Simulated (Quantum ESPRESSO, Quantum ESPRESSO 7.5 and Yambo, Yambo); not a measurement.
## A GW chain in Yambo: NaHO (R3m)

Aim: the G0W0 gap of NaHO (R3m) on PBEsol, step by step.

Program: Quantum ESPRESSO 7.5 and Yambo 5.3.0. Level of theory: PBEsol and many-body steps on it, plane waves. Results are calculated unless marked as measured.

Most raw output is cut from this account.

### Step 1. Set-up

The structure is trigonal, space group R3m (No. 160). Conventional cell: a = 3.811 Å, b = 3.811 Å, c = 7.622 Å, α = 90.00°, β = 90.00°, γ = 120.00°. Nearest to Na lie 3 H at 2.26 Å and 6 O at 2.44 to 2.65 Å. Nearest to H lie 1 O at 0.97 Å and 3 Na at 2.26 Å. Nearest to O lie 1 H at 0.97 Å and 6 Na at 2.44 to 2.65 Å. Farther neighbours and most contacts between anions are not listed.

The cell and positions are those that the Materials Project relaxed with its own functionals (PBE, PBE+U or r2SCAN), kept fixed.

### Step 2. Ground state

This step: Quantum ESPRESSO 7.5; DFT, PBEsol, plane waves, norm-conserving pseudopotentials.

The ground-state density comes first.

pw.in

```
&control
  calculation = 'scf'
  prefix = 'x'
  outdir = 'o'
  pseudo_dir = 'pseudo'
/
&system
  ibrav = 0
  nat = 3
  ntyp = 3
  ecutwfc = 76.0
  nbnd = 13
  force_symmorphic = .true.
/
&electrons
  conv_thr = 1e-10
  electron_maxstep = 80
  mixing_beta = 0.5
/
ATOMIC_SPECIES
  Na 22.99 Na.upf
  H 1.008 H.upf
  O 15.999 O.upf
CELL_PARAMETERS angstrom
  1.9056533842 1.1002294943 2.5405123348
  -1.9056533842 1.1002294943 2.5405123348
  -0.0000000000 -2.2004589887 2.5405123348
ATOMIC_POSITIONS crystal
  Na 0.0140300000 0.0140300000 0.0140300000
  H 0.6133060000 0.6133060000 0.6133060000
  O 0.4858690000 0.4858690000 0.4858690000
K_POINTS automatic
  6 6 6 0 0 0
```

Launch:

```
$ OMP_NUM_THREADS=1 mpirun -n 4 pw.x -nk 4 -in pw.in > pw.out
```

Run time: 4.5 s. Hardware: 4 MPI ranks of Arm Neoverse V1, shared host; peak memory 0.22 GiB.

Numbers from this step:

- total energy: -1707.5983 eV
- gap: 3.199 eV
- k of the valence top: 0, 0, 0
- k of the conduction bottom: 0, 0, 0
- least direct gap: 3.199 eV

The gap is direct, at Γ.

### Step 3. Bands along the symmetry lines

Levels along a band path, at the cheap level, show where the edges lie and whether the meshes to come will hold them.

pw.in

```
&control
  calculation = 'bands'
  prefix = 'x'
  outdir = 'o'
  pseudo_dir = 'pseudo'
/
&system
  ibrav = 0
  nat = 3
  ntyp = 3
  ecutwfc = 76.0
  nbnd = 14
  force_symmorphic = .true.
/
&electrons
  conv_thr = 1e-9
  electron_maxstep = 80
  diago_full_acc = .true.
  diago_thr_init = 5e-6
/
ATOMIC_SPECIES
  Na 22.99 Na.upf
  H 1.008 H.upf
  O 15.999 O.upf
CELL_PARAMETERS angstrom
  1.9056533842 1.1002294943 2.5405123348
  -1.9056533842 1.1002294943 2.5405123348
  -0.0000000000 -2.2004589887 2.5405123348
ATOMIC_POSITIONS crystal
  Na 0.0140300000 0.0140300000 0.0140300000
  H 0.6133060000 0.6133060000 0.6133060000
  O 0.4858690000 0.4858690000 0.4858690000
K_POINTS crystal
  59
  0.00000000 0.00000000 0.00000000 1
  0.06250000 0.06250000 0.06250000 1
  0.12500000 0.12500000 0.12500000 1
  0.18750000 0.18750000 0.18750000 1
  0.25000000 0.25000000 0.25000000 1
  0.31250000 0.31250000 0.31250000 1
  0.37500000 0.37500000 0.37500000 1
  0.43750000 0.43750000 0.43750000 1
  0.50000000 0.50000000 0.50000000 1
  0.52603725 0.47396275 0.50000000 1
  0.55207450 0.44792550 0.50000000 1
  0.57811176 0.42188824 0.50000000 1
  0.60414901 0.39585099 0.50000000 1
  0.63018626 0.36981374 0.50000000 1
  0.65622351 0.34377649 0.50000000 1
  0.68226077 0.31773923 0.50000000 1
  0.70829802 0.29170198 0.50000000 1
  0.50000000 -0.29170198 0.29170198 1
  0.50000000 -0.25523923 0.25523923 1
  0.50000000 -0.21877649 0.21877649 1
  0.50000000 -0.18231374 0.18231374 1
  0.50000000 -0.14585099 0.14585099 1
  0.50000000 -0.10938824 0.10938824 1
  0.50000000 -0.07292550 0.07292550 1
  0.50000000 -0.03646275 0.03646275 1
  0.50000000 0.00000000 0.00000000 1
  0.43750000 0.00000000 0.00000000 1
  0.37500000 0.00000000 0.00000000 1
  0.31250000 0.00000000 0.00000000 1
  0.25000000 0.00000000 0.00000000 1
  0.18750000 0.00000000 0.00000000 1
  0.12500000 0.00000000 0.00000000 1
  0.06250000 0.00000000 0.00000000 1
  0.00000000 0.00000000 0.00000000 1
  0.04948137 -0.04948137 0.00000000 1
  0.09896275 -0.09896275 0.00000000 1
  0.14844412 -0.14844412 0.00000000 1
  0.19792550 -0.19792550 0.00000000 1
  0.24740687 -0.24740687 0.00000000 1
  0.29688824 -0.29688824 0.00000000 1
  0.34636962 -0.34636962 0.00000000 1
  0.39585099 -0.39585099 -0.00000000 1
  0.60414901 0.00000000 0.39585099 1
  0.59113038 0.00000000 0.40886962 1
  0.57811176 0.00000000 0.42188824 1
  0.56509313 0.00000000 0.43490687 1
  0.55207450 0.00000000 0.44792550 1
  0.53905588 0.00000000 0.46094412 1
  0.52603725 0.00000000 0.47396275 1
  0.51301863 0.00000000 0.48698137 1
  0.50000000 0.00000000 0.50000000 1
  0.43750000 0.00000000 0.43750000 1
  0.37500000 0.00000000 0.37500000 1
  0.31250000 0.00000000 0.31250000 1
  0.25000000 0.00000000 0.25000000 1
  0.18750000 0.00000000 0.18750000 1
  0.12500000 0.00000000 0.12500000 1
  0.06250000 0.00000000 0.06250000 1
  0.00000000 0.00000000 0.00000000 1
```

The job ended after 2.6 s (4 MPI ranks; peak memory 0.19 GiB; 10 s of CPU time).

Numbers from this step:

| Quantity | Value |
| --- | --- |
| gap | 3.199 eV |
| k of the valence top | 0, 0, 0 |
| k of the conduction bottom | 0, 0, 0 |
| least direct gap | 3.199 eV |

The gap is 3.199 eV, as in the run before at this level.

The electronic bands at the labelled points (eV, zero at the top of the highest filled band; v1 is the highest filled band, c1 the lowest empty one):

```csv
point,v4,v3,v2,v1,c1,c2,c3,c4
Γ,-17.06,-3.34,0.00,0.00,3.20,13.03,13.03,13.27
halfway,-16.80,-4.35,-0.27,-0.27,5.44,10.13,13.68,13.68
T,-16.54,-5.11,-0.52,-0.52,7.12,9.80,13.16,13.16
halfway,-16.57,-4.96,-0.70,-0.57,7.61,9.83,11.82,13.23
H2,-16.63,-4.60,-0.90,-0.76,8.23,10.13,10.54,12.52
jump to H0,-16.63,-4.60,-0.90,-0.76,8.23,10.13,10.54,12.52
halfway,-16.70,-4.18,-1.16,-0.57,7.29,9.34,11.80,13.88
L,-16.72,-4.11,-1.32,-0.10,6.29,9.09,13.81,14.73
halfway,-16.89,-3.70,-0.87,-0.05,4.80,10.48,13.57,14.44
Γ,-17.06,-3.34,0.00,0.00,3.20,13.03,13.03,13.27
halfway,-16.83,-3.73,-1.18,-0.24,5.55,10.44,12.36,14.88
S0,-16.69,-4.38,-1.02,-0.61,7.85,9.66,10.16,13.86
jump to S2,-16.69,-4.38,-1.02,-0.61,7.85,9.66,10.16,13.86
halfway,-16.69,-4.47,-0.84,-0.66,7.98,9.19,10.18,13.80
F,-16.69,-4.50,-0.76,-0.67,8.00,9.02,10.19,13.85
halfway,-16.84,-4.00,-0.56,-0.40,5.52,10.00,13.48,13.50
Γ,-17.06,-3.34,0.00,0.00,3.20,13.03,13.03,13.27
```

### Step 4. Empty states on the mesh, 4×4×4 mesh, 80 bands

The sums over transitions need many empty states on a uniform mesh; this step solves for them.

pw.in

```
&control
  calculation = 'nscf'
  prefix = 'x'
  outdir = 'o'
  pseudo_dir = 'pseudo'
/
&system
  ibrav = 0
  nat = 3
  ntyp = 3
  ecutwfc = 76.0
  nbnd = 80
  force_symmorphic = .true.
/
&electrons
  conv_thr = 1e-9
  electron_maxstep = 80
  diago_full_acc = .true.
  diago_thr_init = 5e-6
/
ATOMIC_SPECIES
  Na 22.99 Na.upf
  H 1.008 H.upf
  O 15.999 O.upf
CELL_PARAMETERS angstrom
  1.9056533842 1.1002294943 2.5405123348
  -1.9056533842 1.1002294943 2.5405123348
  -0.0000000000 -2.2004589887 2.5405123348
ATOMIC_POSITIONS crystal
  Na 0.0140300000 0.0140300000 0.0140300000
  H 0.6133060000 0.6133060000 0.6133060000
  O 0.4858690000 0.4858690000 0.4858690000
K_POINTS automatic
  4 4 4 0 0 0
```

Elapsed: 5.2 s, on 4 MPI ranks; peak memory 0.23 GiB.

This step gave:

- gap: 3.199 eV
- k of the valence top: 0, 0, 0
- k of the conduction bottom: 0, 0, 0
- least direct gap: 3.199 eV
- k points computed: 13
- lowest point of the top converged band, above the valence top: 91.1376 eV

On this mesh the gap is 3.199 eV.

### Step 5. Conversion and set-up

This step: Yambo 5.3.0; conversion and set-up on PBEsol, plane waves, norm-conserving pseudopotentials.

The states are converted to the many-body program's format and the q mesh is built.

Launch:

```
$ (cd o/x.save; p2y > p2y.log; mv SAVE ../..); yambo > setup.log
```

### Step 6. Screening and self-energy, 4×4×4 mesh, 80 bands, screening to 129.3 eV

G0W0 replaces the xc potential by the self-energy, built once from these orbitals. Only a window of levels is corrected, while the sums run over the empty bands that the input names.

This step: G0W0 on PBEsol, plane waves, norm-conserving pseudopotentials.

gw1.in

```
HF_and_locXC
gw0
dyson
ppa
em1d
rim_cut
RandQpts= 1000000
RandGvec= 1 RL
EXXRLvcs= 76 Ry
VXCRLvcs= 304 Ry
Chimod= "HARTREE"
% BndsRnXp
 1 | 80 |
%
NGsBlkXp= 9.5 Ry
% LongDrXp
 1 | 1 | 1 |
%
% GbndRnge
 1 | 80 |
%
DysSolver= "n"
ExtendOut
PPAPntXp= 27.21138 eV
% QPkrange
 1 | 13 | 7 | 12 |
%
```

Launch:

```
$ OMP_NUM_THREADS=1 mpirun -n 4 yambo -F gw1.in -J gw1 -C gw1 > gw1.log
```

This step gave:

```yaml
g0w0_gap_on_the_mesh: 5.921 eV
starting_gap_on_the_mesh: 3.199 eV
k_of_the_valence_top: 0, 0, 0
k_of_the_conduction_bottom: 0, 0, 0
least_direct_g0w0_gap_on_the_computed_points: 5.921 eV
z_at_the_valence_top: 0.7929
z_at_the_conduction_bottom: 0.8672
```

The gap on the mesh goes from 3.20 eV to 5.92 eV, a correction of +2.72 eV.

Limits: finite bands, cutoff and mesh; coarse k mesh. v1 is the top filled band, c1 the lowest empty one. Levels before and after the correction, in eV, zero at the valence-band top of each column:

```csv
,conduction bottom,valence top
Kohn-Sham,3.20,0.00
G0W0,5.92,0.00
```

```csv
,level,energy (eV)
Kohn-Sham,Γ v2-v1,0.000
Kohn-Sham,Γ c1,3.199
Kohn-Sham,Γ c2-c3,13.026
Kohn-Sham,Γ c4,13.267
G0W0,Γ v2-v1,0.000
G0W0,Γ c1,5.921
G0W0,Γ c2-c3,15.884
G0W0,Γ c4,16.620
```

### Step 7. Where the time went

Times are wall times on the hardware named with each run, good to a factor of about two.

```csv
step,time,memory (GiB)
ground state,4.5 s,0.22
bands along the symmetry lines,2.6 s,0.19
empty states on the mesh,5.2 s,0.23
```

### Step 8. Summary of results

```
PBEsol gap           : 3.20 eV, direct
G0W0 gap on the mesh : 5.92 eV
GW settings          : 4×4×4 mesh, 80 bands, screening to 129.3 eV, Godby-Needs plasmon pole
known limits         : not at the basis limit; coarse k mesh
```

What this shows: G0W0 moves the gap on the mesh from 3.20 eV to 5.92 eV (+2.72 eV), with Z of 0.79 and 0.87 at the edges. The dearest step here is «screening and self-energy». Bands and cutoff are finite, so the gap is not at the basis limit. The miss can reach some tenths of an eV and take either sign; the mesh is an error of its own. The 4×4×4 mesh is coarse for this cell, which bears on the long-range parts of exchange and screening.

[Paths, hosts, dates, memory and timing lines, banners, echoed tables and standing remarks are left out of the program output.]

[Logs are printed without paths, hosts, clocks, repeated set-up lines and the standing remarks that a program may print on its own settings, such as how far it seeks lower states.]

[Runs of the session that timed out or met a known fault of the program may be left out.]

[Hosts, paths, dates, database ids (printed as entryN), source tags and the programs' standing remarks are cut or masked in the printed files.]
